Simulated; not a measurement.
# P (Cmce, 4 atoms in the cell) under biaxial strain in the (001) plane, that of a and b

Aim: how do the optical modes of P (Cmce, 4 atoms in the cell) shift and split under this strain?

Method: DFT PBE+D3(BJ), scalar-relativistic, plane waves, PAW; PAW set soft_1.

### 1. The starting structure

It takes space group Cmce (No. 64, orthorhombic). Conventional cell: a = 3.316 Å, b = 10.484 Å, c = 4.379 Å, α = 90.00°, β = 90.00°, γ = 90.00°. P has 3 P at 2.22 to 2.24 Å nearest.

### 2. Bringing the structure to rest

Harmonic phonons are second derivatives at a point where the forces vanish, and they are wanted at zero stress, so atoms and cell are relaxed first.

The input, input.yaml:

```yaml
crystal:
  lattice:
    - [1.6582, -5.242, 0.0]
    - [1.6582, 5.242, 0.0]
    - [0.0, 0.0, 4.3793]
  atoms:
    - { symbol: P, position: [0.89838, 0.10162, 0.08068] }
    - { symbol: P, position: [0.60162, 0.39838, 0.58068] }
    - { symbol: P, position: [0.10162, 0.89838, 0.91932] }
    - { symbol: P, position: [0.39838, 0.60162, 0.41932] }
kpoints:
  mp_grid: { grid: [12, 12, 8] }
hamiltonian:
  xc: pbe
  dispersion: d3bj
  pseudopotentials: { kind: paw, paw: { folder: soft_1 } }
scf:
  occupations: { method: gaussian, width: 0.01 }
output:
  forces: true
  stress: true
  eigenvalues: true
  write_density: true
  write_potential: true
  elf: true
  volumetric_format: npy
relax:
  adjacent_minimum: "off"
  f_tol: 0.005
  max_steps: 80
  cell: { stress_tol: 0.05 }
```

Launch:

```console
> dft run input.yaml --threads 8 --pin off --max-ram 16384MiB --backend cpu --events-out ev --progress --plain --runs-dir out
```

Numbers of over 12 decimals in the logs are rounded to 6 here.

Log:

```text
Engine: dft, aarch64-unknown-linux-gnu
Pseudopotentials: kind: paw
Pseudopotential: P, paw, valence charge 5, recommended cutoff 420 eV (normal), soft_1/P.paw
Functional definition: PBE
  parameter kappa = 0.804
  parameter beta = 0.066725
  exchange = pbe_x(kappa = kappa, mu = beta*pi^2/3)
  correlation = pbe_c(beta = beta)
Crystal: 4 atoms, lattice volume = 76.132 Å³
Basis set: ecut = 420 eV, 1491 PW (Γ), exchange–correlation on 80×80×60 points (8 copies of the dense FFT grid, shifted against one another)
Bands: 14, of which v1, the nominal top of the filled ones, is band 10 counted from 1 (9 counted from 0)
Symmetry: 8 space group operations
Space group: Cmce (ITA 64), of the structure as read, at distance tolerance 4.2e-5 Å
k-points: 215 of 1152
Non-local potential: P, projectors of the file, l = 0: 2, l = 1: 2, l = 2: 1
PAW form: soft (Blöchl's): semilocal exchange-correlation on the pseudo side does not see the compensation charge
PAW one-centre angular grid: P, 110 points (default); XC on 64 Gauss nodes
Initial density: superposition of atomic densities (chi_scale 0.1, normalization cell)
Initial wavefunctions: pseudopotential atomic-orbital guess
Functional: x = pbe(κ = 0.804, μ = 0.219515), c = pbe(β = 0.066725)
SCF iter   1: F=—  HF=-3024.280220 eV  |F-HF|=—  |Δ(HF+E_count)|=         —  Δρ=3.92e-2  dr2=7.70e-1  ethr=3.10e-3  ⟨swp⟩=8.0  Hψ=24053  notcnv=0
preconditioner: auto → none  [insulator: Δε(μ)=0.075 eV  Ē_g=8.990 eV  σ=0.010 eV  W_gap=1.00  n_scr=12 (ndim 8)  ℏωp=19.0 eV  f_vac=0.000  D(μ)=0.00/eV (n_scr^D=0)  ε∞_Penn≈5.5]
SCF iter   2: F=—  HF=-3024.148451 eV  |F-HF|=—  |Δ(HF+E_count)|=   1.32e-1  Δρ=1.84e-2  dr2=1.53e-1  ethr=3.10e-3  ⟨swp⟩=1.0  Hψ=4734  notcnv=0
SCF iter   3: F=—  HF=-3024.121454 eV  |F-HF|=—  |Δ(HF+E_count)|=   2.70e-2  Δρ=9.58e-4  dr2=5.98e-4  ethr=7.66e-4  ⟨swp⟩=2.3  Hψ=4191  notcnv=0  defer=1
SCF iter   4: F=—  HF=-3024.121979 eV  |F-HF|=—  |Δ(HF+E_count)|=   5.25e-4  Δρ=4.06e-4  dr2=2.51e-4  ethr=2.99e-6  ⟨swp⟩=3.1  Hψ=7954  notcnv=0
SCF iter   5: F=—  HF=-3024.121920 eV  |F-HF|=—  |Δ(HF+E_count)|=   5.89e-5  Δρ=1.69e-4  dr2=1.58e-5  ethr=1.25e-6  ⟨swp⟩=2.0  Hψ=4489  notcnv=0
SCF iter   6: F=—  HF=-3024.121890 eV  |F-HF|=—  |Δ(HF+E_count)|=   3.09e-5  Δρ=3.59e-5  dr2=1.47e-6  ethr=7.92e-8  ⟨swp⟩=2.6  Hψ=5560  notcnv=0
SCF iter   7: F=—  HF=-3024.121890 eV  |F-HF|=—  |Δ(HF+E_count)|=   1.54e-7  Δρ=9.80e-6  dr2=1.23e-7  ethr=7.37e-9  ⟨swp⟩=2.6  Hψ=4718  notcnv=0
SCF iter   8: F=-3024.121890 eV  HF=-3024.121890 eV  |F-HF|=1.94e-9  |Δ(HF+E_count)|=   1.67e-8  Δρ=1.82e-6  dr2=1.48e-9  ethr=5.00e-10  ⟨swp⟩=12.1  Hψ=25749  notcnv=0
SCF 1 converged in 8 iterations: F = -3024.121890 eV  dr2 = 1.48e-9
  greatest PAW one-centre occupation: 0.808 electrons in one spin orbital (limit 2), on the P atom at site 3 (counted from 0), in its partial waves of l = 0
relax step   1: F+E_penalty+E_count = -3024.12188968 eV  Δ(F+E_penalty+E_count) = +0.000e0 eV  max|allowed force component| = 1.147e-1 eV/Å  Δτ_max = 0.0000 Å  P = -1.113 GPa  Ω = 76.132 Å³  (8 SCF iters, dr2 threshold 1.00e-7 eV, accepted)
Crystal: 4 atoms, lattice volume = 70.480 Å³
Basis set: ecut = 420 eV, 1363 PW (Γ), exchange–correlation on 80×80×60 points (8 copies of the dense FFT grid, shifted against one another)
Initial density: handed on by an earlier stage of this run
Initial wavefunctions: those handed on with the density
iter 1 solved again at ethr=6.86e-5 eV; its pass at ethr=3.10e-3 eV (dr2=1.37e-2 eV) is discarded
SCF iter   1: F=—  HF=-3024.148618 eV  |F-HF|=—  |Δ(HF+E_count)|=         —  Δρ=5.70e-3  dr2=1.48e-2  ethr=6.86e-5  ⟨swp⟩=2.1  Hψ=27658  notcnv=0
preconditioner: auto → none  [insulator: Δε(μ)=0.011 eV  Ē_g=9.048 eV  σ=0.010 eV  W_gap=0.58  n_scr=12 (ndim 8)  ℏωp=19.8 eV  f_vac=0.000  D(μ)=0.56/eV (n_scr^D=0)  ε∞_Penn≈5.8]
SCF iter   2: F=—  HF=-3024.145869 eV  |F-HF|=—  |Δ(HF+E_count)|=   2.75e-3  Δρ=2.59e-3  dr2=2.29e-3  ethr=6.86e-5  ⟨swp⟩=3.0  Hψ=5810  notcnv=0
SCF iter   3: F=—  HF=-3024.145915 eV  |F-HF|=—  |Δ(HF+E_count)|=   4.59e-5  Δρ=5.12e-4  dr2=9.78e-5  ethr=1.15e-5  ⟨swp⟩=3.0  Hψ=5224  notcnv=0
SCF iter   4: F=—  HF=-3024.145942 eV  |F-HF|=—  |Δ(HF+E_count)|=   2.72e-5  Δρ=7.95e-5  dr2=7.13e-6  ethr=4.89e-7  ⟨swp⟩=2.8  Hψ=5364  notcnv=0
SCF iter   5: F=—  HF=-3024.145943 eV  |F-HF|=—  |Δ(HF+E_count)|=   2.27e-7  Δρ=4.69e-5  dr2=4.16e-6  ethr=3.57e-8  ⟨swp⟩=2.9  Hψ=6040  notcnv=0
SCF iter   6: F=-3024.145941 eV  HF=-3024.145942 eV  |F-HF|=1.73e-7  |Δ(HF+E_count)|=   1.02e-6  Δρ=1.25e-5  dr2=2.38e-7  ethr=2.00e-9  ⟨swp⟩=11.2  Hψ=28477  notcnv=0
SCF 2 converged in 6 iterations: F = -3024.145941 eV  dr2 = 2.38e-7
  Residual-converged pass: ⟨swp⟩=1.0  Hψ=3876  notcnv=0  max |occ|·‖R‖ = 7.1e-9 eV (tolerance 1.0e-8 eV)  dr2=2.38e-7  dr2_onsite=1.01e-9  max |Δocc| = 7.4e-11
  greatest PAW one-centre occupation: 0.809 electrons in one spin orbital (limit 2), on the P atom at site 3 (counted from 0), in its partial waves of l = 0
relax step   2: F+E_penalty+E_count = -3024.14594148 eV  Δ(F+E_penalty+E_count) = -2.405e-2 eV  max|allowed force component| = 6.637e-2 eV/Å  Δτ_max = 0.0622 Å  P = +0.642 GPa  Ω = 70.480 Å³  energy of the carried Pulay correction = +2.366e-4 eV  (6 SCF iters, dr2 threshold 4.00e-7 eV, accepted)
Crystal: 4 atoms, lattice volume = 71.183 Å³
Basis set: ecut = 420 eV, 1387 PW (Γ), exchange–correlation on 80×80×60 points (8 copies of the dense FFT grid, shifted against one another)
iter 1 solved again at ethr=7.99e-6 eV; its pass at ethr=3.10e-3 eV (dr2=1.60e-3 eV) is discarded
SCF iter   1: F=—  HF=-3024.155975 eV  |F-HF|=—  |Δ(HF+E_count)|=         —  Δρ=1.42e-3  dr2=1.63e-3  ethr=7.99e-6  ⟨swp⟩=3.0  Hψ=26928  notcnv=0
preconditioner: auto → none  [insulator: Δε(μ)=0.020 eV  Ē_g=9.032 eV  σ=0.010 eV  W_gap=0.53  n_scr=12 (ndim 8)  ℏωp=19.7 eV  f_vac=0.000  D(μ)=0.47/eV (n_scr^D=0)  ε∞_Penn≈5.7]
SCF iter   2: F=—  HF=-3024.155561 eV  |F-HF|=—  |Δ(HF+E_count)|=   4.13e-4  Δρ=5.62e-4  dr2=1.37e-4  ethr=7.99e-6  ⟨swp⟩=2.5  Hψ=5629  notcnv=0
SCF iter   3: F=—  HF=-3024.155582 eV  |F-HF|=—  |Δ(HF+E_count)|=   2.02e-5  Δρ=2.45e-4  dr2=3.77e-5  ethr=6.83e-7  ⟨swp⟩=2.1  Hψ=4497  notcnv=0
SCF iter   4: F=—  HF=-3024.155583 eV  |F-HF|=—  |Δ(HF+E_count)|=   9.64e-7  Δρ=9.17e-5  dr2=5.84e-6  ethr=1.89e-7  ⟨swp⟩=2.0  Hψ=4510  notcnv=0
iter 5 did not close the SCF: its close was put off for the readings that it lacked (scf_convergence_deferred on its scf_iter line)
SCF iter   5: F=-3024.155583 eV  HF=-3024.155583 eV  |F-HF|=2.54e-8  |Δ(HF+E_count)|=   2.84e-7  Δρ=1.49e-5  dr2=1.03e-7  ethr=2.92e-8  ⟨swp⟩=2.2  Hψ=4514  notcnv=0
SCF iter   6: F=-3024.155583 eV  HF=-3024.155583 eV  |F-HF|=1.23e-10  |Δ(HF+E_count)|=   5.49e-8  Δρ=1.93e-6  dr2=2.07e-9  ethr=5.15e-10  ⟨swp⟩=9.1  Hψ=25915  notcnv=0
SCF 3 converged in 6 iterations: F = -3024.155583 eV  dr2 = 2.07e-9
relax step   3: F+E_penalty+E_count = -3024.15558285 eV  Δ(F+E_penalty+E_count) = -9.641e-3 eV  max|allowed force component| = 3.630e-2 eV/Å  Δτ_max = 0.0095 Å  P = +0.174 GPa  Ω = 71.183 Å³  energy of the carried Pulay correction = +2.062e-4 eV  (6 SCF iters, dr2 threshold 4.00e-7 eV, accepted)
[...]
relax step   4: F+E_penalty+E_count = -3024.15745910 eV  Δ(F+E_penalty+E_count) = -1.876e-3 eV  max|allowed force component| = 4.667e-2 eV/Å  Δτ_max = 0.0057 Å  P = +0.119 GPa  Ω = 70.841 Å³  energy of the carried Pulay correction = +2.210e-4 eV  (6 SCF iters, dr2 threshold 4.00e-7 eV, accepted)
[...]
relax step   5: F+E_penalty+E_count = -3024.15756007 eV  Δ(F+E_penalty+E_count) = -1.010e-4 eV  max|allowed force component| = 5.505e-2 eV/Å  Δτ_max = 0.0089 Å  P = -0.313 GPa  Ω = 70.640 Å³  energy of the carried Pulay correction = +2.297e-4 eV  (6 SCF iters, dr2 threshold 1.36e-7 eV, accepted)
[...]
relax step   6: F+E_penalty+E_count = -3024.15808392 eV  Δ(F+E_penalty+E_count) = -5.239e-4 eV  max|allowed force component| = 7.617e-3 eV/Å  Δτ_max = 0.0017 Å  P = +0.033 GPa  Ω = 70.433 Å³  energy of the carried Pulay correction = +2.387e-4 eV  (6 SCF iters, dr2 threshold 4.00e-7 eV, accepted)
[...]
relax step   7: F+E_penalty+E_count = -3024.15809306 eV  Δ(F+E_penalty+E_count) = -9.133e-6 eV  max|allowed force component| = 1.043e-3 eV/Å  Δτ_max = 0.0004 Å  P = +0.012 GPa  Ω = 70.442 Å³  energy of the carried Pulay correction = +2.383e-4 eV  (6 SCF iters, accepted)
Basis set: ecut = 420 eV, 1373 PW (Γ), exchange–correlation on 72×72×60 points (8 copies of the dense FFT grid, shifted against one another)
Initial wavefunctions: pseudopotential atomic-orbital guess (no wavefunctions were taken with the density)
iter 1 solved again at ethr=7.60e-7 eV; its pass at ethr=3.10e-3 eV (dr2=1.52e-4 eV) is discarded
SCF iter   1: F=—  HF=-3024.157964 eV  |F-HF|=—  |Δ(HF+E_count)|=         —  Δρ=1.13e-5  dr2=1.40e-8  ethr=7.60e-7  ⟨swp⟩=3.6  Hψ=34821  notcnv=0
eigensolver tolerance schedule: the retry pair's looser diagonalisation over-reported the residual by 10864.32 of it (diagonalisation noise at an unbounded share of the residual, at the tolerance the schedule requests for it); recorded, not acted on — ethr = c·dr2/N_el stays at c = 1.0e-1
preconditioner: auto → none  [insulator: Δε(μ)=0.039 eV  Ē_g=9.041 eV  σ=0.010 eV  W_gap=0.99  n_scr=12 (ndim 8)  ℏωp=19.8 eV  f_vac=0.000  D(μ)=0.01/eV (n_scr^D=0)  ε∞_Penn≈5.8]
SCF iter   2: F=—  HF=-3024.157945 eV  |F-HF|=—  |Δ(HF+E_count)|=   1.83e-5  Δρ=6.04e-6  dr2=7.31e-9  ethr=7.00e-11  ⟨swp⟩=4.4  Hψ=8549  notcnv=0
SCF iter   3: F=—  HF=-3024.157945 eV  |F-HF|=—  |Δ(HF+E_count)|=   1.93e-8  Δρ=3.46e-6  dr2=1.12e-9  ethr=3.65e-11  ⟨swp⟩=2.0  Hψ=4469  notcnv=0
SCF iter   4: F=—  HF=-3024.157945 eV  |F-HF|=—  |Δ(HF+E_count)|=   9.77e-9  Δρ=1.22e-6  dr2=1.71e-10  ethr=5.60e-12  ⟨swp⟩=2.0  Hψ=4921  notcnv=0
iter 5 did not close the SCF: its close was put off for the readings that it lacked (scf_convergence_deferred on its scf_iter line)
SCF iter   5: F=-3024.157945 eV  HF=-3024.157945 eV  |F-HF|=1.50e-11  |Δ(HF+E_count)|=   1.37e-9  Δρ=2.81e-7  dr2=3.82e-11  ethr=1.00e-12  ⟨swp⟩=2.0  Hψ=5190  notcnv=0
SCF iter   6: F=-3024.157945 eV  HF=-3024.157945 eV  |F-HF|=1.82e-12  |Δ(HF+E_count)|=  2.96e-11  Δρ=1.08e-7  dr2=7.02e-12  ethr=1.00e-12  ⟨swp⟩=6.6  Hψ=18122  notcnv=0
SCF 8 converged in 6 iterations: F = -3024.157945 eV  dr2 = 7.02e-12
relax step   8: F+E_penalty+E_count = -3024.15794523 eV  Δ(F+E_penalty+E_count) = +1.478e-4 eV  max|allowed force component| = 1.049e-3 eV/Å  Δτ_max = 0.0000 Å  P = +0.009 GPa  Ω = 70.442 Å³  stress off target by 2.33e-2 GPa  SCF on the basis re-selected at this cell (its energy is not comparable with the rows above)  (6 SCF iters)
basis re-selected at this cell: Δ(F+E_penalty+E_count) = +1.478e-4 eV, ΔP = -0.002 GPa vs the last step (what re-selecting the basis moved, of the pressure what is left beyond the Pulay correction that the steps carried, after the strain that the cell walked since its last selection, with what the two solves' SCF thresholds leave and, on support functions, any second-order correction that the steps lacked; it is no measure of the basis error at this ecutwfc). The dense FFT grid was sized anew with the basis: this SCF ran on 36×36×30 points, the steps before it on 40×40×30, so part of this shift can come from that change (see relax.cell in the input reference). [rest of the remark cut]
SCF converged after 6 iterations
Free energy (F): -3024.157945 eV
Harris-Foulkes:  -3024.157945 eV  (|F-HF|=1.82e-12)
Internal energy: -3024.157945 eV  (E = F + TS)
E sigma→0 (E₀):  -3024.157945 eV
Entropy (-TS):   -0.000001 eV (-0.000 meV/atom)
Fermi energy:    8.562341 eV
--- Per-component energies (eV) ---
  E_band       = 35.160225
  E_kinetic    = 275.126511
  E_local      = -210.907050  (includes V_loc(G=0)·N_el)
  E_nonlocal   = 130.343276
  E_hartree    = 57.751032
  E_xc         = -291.544863
  E_vxc        = -244.124041  (∫ρ·V_xc dr)
  E_paw        = -2232.606365  (= ΣΔE_a)
  E_vpaw       = -30.780551  (= ΣTr[D̂ρ^β])
  E_aug_tail   = -0.000001  (compensation charges beyond the density's cutoff)
  E_ewald      = -750.725737
  E_disp       = -1.594746  (pairwise vdW)
  E_smearing   = -0.000001  (= −TS)
  E_closure    = 0.000000  (closes the sum)
  Σ components = -3024.157945   (vs F -3024.157945, Δ=0.00e0)
--- Forces (eV/Å), atoms counted from 1 ---
  atom   1  P     -0.00000000     0.00104904     0.00021865
  atom   2  P     -0.00000000    -0.00104904     0.00021865
  atom   3  P      0.00000000    -0.00104904    -0.00021865
  atom   4  P      0.00000000     0.00104904    -0.00021865
  max |Σ_I F_I| component: 0.00e0 eV/Å
--- Stress (GPa, compression-positive) ---
        0.023348      -0.000000      -0.000000
       -0.000000      -0.011130      -0.000000
       -0.000000      -0.000000       0.015328
  P = ⅓ Tr σ = 0.0092 GPa (0.092 kbar)
--- Band table (eV; the first three rows and the last of 215) ---
  k-point 0: bands = [... 6 lower, 4.4441, 5.6642, 5.8597, 7.1769, 9.5717, 9.7659, 10.4175, 11.9902]
  k-point 1: bands = [... 6 lower, 4.5232, 5.8659, 6.5729, 6.6006, 9.6551, 10.3437, 10.4266, 11.6086]
  k-point 2: bands = [... 6 lower, 4.8148, 5.7658, 5.8486, 7.7832, 9.9913, 10.0110, 10.9670, 11.5068]
  k-point 214: bands = [... 6 lower, 6.1210, 6.1210, 7.2994, 7.2994, 9.8494, 9.8494, 11.2685, 11.2685]
--- Relaxed structure (7 steps of the walk, 7 accepted, 1 SCFs on fresh bases) ---
  F+E_penalty+E_count = -3024.15794523 eV   max|allowed force component| = 1.049e-3 eV/Å   (the final SCF, on the basis selected at the relaxed cell)
  cell:  # Å, volume = 70.4417 Å³
    - [1.661130, -5.097898, 2.262707692790955e-17]
    - [1.661130, 5.097898, -2.262707692790955e-17]
    - [0, -1.890323502296724e-17, 4.159156]
  atoms:
    - { symbol: P, position: [0.893557, 0.106443, 0.071642] }
    - { symbol: P, position: [0.606443, 0.393557, 0.571642] }
    - { symbol: P, position: [0.106443, 0.893557, 0.928358] }
    - { symbol: P, position: [0.393557, 0.606443, 0.428358] }
```

It took 18 s on 8 threads of Arm Neoverse V1, shared host; peak memory 0.57 GiB.

Step by step:

| step | energy less that of the first step (eV) | largest force component (eV/Å) | pressure (GPa) | volume (Å³) |
| --- | --- | --- | --- | --- |
| 1 | 0.0000 | 0.1147 | -1.11 | 76.13 |
| 2 | -0.0241 | 0.0664 | 0.64 | 70.48 |
| 3 | -0.0337 | 0.0363 | 0.17 | 71.18 |
| 4 | -0.0356 | 0.0467 | 0.12 | 70.84 |
| 5 | -0.0357 | 0.0550 | -0.31 | 70.64 |
| 6 | -0.0362 | 0.0076 | 0.03 | 70.43 |
| 7 | -0.0362 | 0.0010 | 0.01 | 70.44 |
| 8* | -0.0361 | 0.0010 | 0.01 | 70.44 |

Relaxation steps marked * repeat the geometry before them on a plane-wave basis chosen anew for their cell, so energy and pressure can jump there.

The run keeps the 8 symmetry operations that it works with, so distortions that break them were not tested.

| conventional cell, symmetrised | before | after | change |
| --- | --- | --- | --- |
| a (Å) | 3.316 | 3.322 | +0.2 % |
| b (Å) | 10.484 | 10.196 | -2.7 % |
| c (Å) | 4.379 | 4.159 | -5.0 % |
| volume (Å³/atom) | 19.03 | 17.61 | -7.5 % |

The atoms that moved most (Å, as changes of fractional coordinates times the final cell):

| atom | dx | dy | dz | length |
| --- | --- | --- | --- | --- |
| P4 | 0.000 | 0.049 | 0.038 | 0.062 |
| P2 | 0.000 | -0.049 | -0.038 | 0.062 |
| P1 | 0.000 | 0.049 | -0.038 | 0.062 |
| P3 | 0.000 | -0.049 | 0.038 | 0.062 |

Final coordinates:

```xyz
4
Lattice="1.6611 -5.0979 0.0000 1.6611 5.0979 0.0000 0.0000 0.0000 4.1592" Properties=species:S:1:pos:R:3 pbc="T T T"
P     1.6611   -4.0126    0.2980
P     1.6611   -1.0853    2.3775
P     1.6611    4.0126    3.8612
P     1.6611    1.0853    1.7816
```

This step gave:

```yaml
pressure: 0.009182 GPa
volume_per_atom: 17.61 Å³
gap_on_the_k_mesh: 0 eV
```

ELF in the bc plane of the conventional cell at fractional x = 0.000, with atoms of P within 0.2 Å of it. It is the smooth field of the valence electrons, not physical close to the nuclei.

Ten even steps from '0' (0.02) to '9' (0.95), each cell a mean:
```
88779972001221000000016961038
66899841023443100000014751136
32455310245555322444101455554
10000002673125667899620134542
00000003883016888789951012221
00110003897348985138961000000
12332101699988773006851000000
24554310268765454335520012111
55435641012211135554201477654
75103773000000013331004899887
97205983000000001110016996379
```
Columns run along b (10.2 Å), rows up along c (4.2 Å), edges of the conventional cell, whose origin can differ from the input's. Atoms in or near the plane, at fractional coordinates: P at (0.11, 0.07), P at (0.39, 0.57), P at (0.89, 0.93), P at (0.61, 0.43).

Valence density in the bc plane of the conventional cell at fractional x = 0.000, with atoms of P within 0.2 Å of it. It is the smooth field of the valence electrons, not physical close to the nuclei.

Values in e/Å³, 6 rows by 16 columns, each cell a mean:
```
0.54 0.58 0.57 0.23 0.08 0.15 0.23 0.15 0.08 0.08 0.07 0.06 0.22 0.55 0.26 0.63
0.16 0.15 0.14 0.07 0.13 0.42 0.53 0.42 0.21 0.23 0.20 0.09 0.11 0.35 0.51 0.35
0.07 0.08 0.07 0.06 0.23 0.59 0.25 0.68 0.64 0.59 0.63 0.28 0.08 0.12 0.17 0.12
0.12 0.22 0.18 0.08 0.15 0.50 0.59 0.54 0.63 0.33 0.49 0.34 0.07 0.06 0.08 0.07
0.35 0.52 0.48 0.19 0.07 0.12 0.16 0.14 0.28 0.49 0.42 0.16 0.08 0.17 0.23 0.20
0.69 0.33 0.51 0.36 0.07 0.06 0.08 0.07 0.10 0.17 0.14 0.07 0.18 0.59 0.59 0.64
```
Columns run along b (10.2 Å), rows up along c (4.2 Å), edges of the conventional cell, whose origin can differ from the input's. Atoms in or near the plane, at fractional coordinates: P at (0.11, 0.07), P at (0.39, 0.57), P at (0.89, 0.93), P at (0.61, 0.43).

Electrostatic potential energy in the bc plane of the conventional cell at fractional x = 0.000, with atoms of P within 0.2 Å of it. With pseudopotentials it is smooth inside the atoms' cores, unlike the true potential.

Values in eV, 6 rows by 16 columns, each cell a mean:
```
  1 -16  -9   9  11   9   7   9  11  11  11  12   7 -26 -41 -21
  9   9  10  12   9  -8 -23  -5   8   7   9  11  10  -1 -13   1
 11  11  11  12   7 -26 -41 -22  -2 -26 -18   7  11  10   9  10
 10   8   8  11  10  -3 -18  -2 -10 -40 -35   2  12  11  11  11
  1 -21 -15   7  12  11   9  10   5 -11  -6   8  12  10   7   9
-11 -41 -35   2  11  11  11  11  10   9  10  11  10 -10 -28  -8
```
Columns run along b (10.2 Å; values clipped at the 3rd and 97th percentile), rows up along c (4.2 Å), edges of the conventional cell, whose origin can differ from the input's. Atoms in or near the plane, at fractional coordinates: P at (0.11, 0.07), P at (0.39, 0.57), P at (0.89, 0.93), P at (0.61, 0.43).

In this step the volume went from 19.03 to 17.61 Å³/atom.

### 3. Relaxation

The relaxation is repeated from its end, on the mesh and smearing that suit the cell and gap now reached.

input.yaml, the sections that differ from step 2:

```yaml
crystal:
  lattice:
    - [1.6611301656, -5.097898056, 0.0]
    - [1.6611301656, 5.097898056, 0.0]
    - [0.0, 0.0, 4.1591560169]
  atoms:
    - { symbol: P, position: [0.8935567335, 0.1064432665, 0.0716418436] }
    - { symbol: P, position: [0.6064432665, 0.3935567335, 0.5716418436] }
    - { symbol: P, position: [0.1064432665, 0.8935567335, 0.9283581564] }
    - { symbol: P, position: [0.3935567335, 0.6064432665, 0.4283581564] }
kpoints:
  mp_grid: { grid: [14, 14, 10] }
scf:
  occupations: { method: gaussian, width: 0.1 }
output:
  forces: true
  stress: true
  eigenvalues: true
# hamiltonian, relax: as in step 2
```

Log:

```text
[...]
Crystal: 4 atoms, lattice volume = 70.442 Å³
Basis set: ecut = 420 eV, 1373 PW (Γ), exchange–correlation on 72×72×60 points (8 copies of the dense FFT grid, shifted against one another)
Bands: 14, of which v1, the nominal top of the filled ones, is band 10 counted from 1 (9 counted from 0)
Symmetry: 8 space group operations
[...]
k-points: 342 of 1960
[...]
cell:  # Å, volume = 70.5165 Å³
    - [1.661739, -5.096491, -1.965400454149363e-19]
    - [1.661739, 5.096491, 1.965400454149363e-19]
    - [0.0, 1.6034857964396446e-19, 4.163192]
  atoms:
    - { symbol: P, position: [0.893585, 0.106415, 0.071814] }
    - { symbol: P, position: [0.606415, 0.393585, 0.571814] }
    - { symbol: P, position: [0.106415, 0.893585, 0.928186] }
    - { symbol: P, position: [0.393585, 0.606415, 0.428186] }
[key lines of the parts left out:]
SCF converged after 4 iterations
Free energy (F): -3024.158181 eV
Fermi energy:    8.533601 eV
P = ⅓ Tr σ = -0.0023 GPa (-0.023 kbar)
```

The job ended after 11 s (8 threads; peak memory 0.65 GiB; 84 s of CPU time).

Little changed from the start: no atom moved by 0.005 Å and no cell edge by 0.1 %.

Numbers from this step:

- pressure: -0.002348 GPa
- volume per atom: 17.63 Å³

In this step the volume went from 17.61 to 17.63 Å³/atom.

(Continued in part 2 of 3.)

[Logs are printed without paths, hosts, clocks, repeated set-up lines and the standing remarks that a program may print on its own settings, such as how far it seeks lower states.]

[Hosts, paths, dates, database ids (printed as entryN), source tags and the programs' standing remarks are cut or masked in the printed files.]
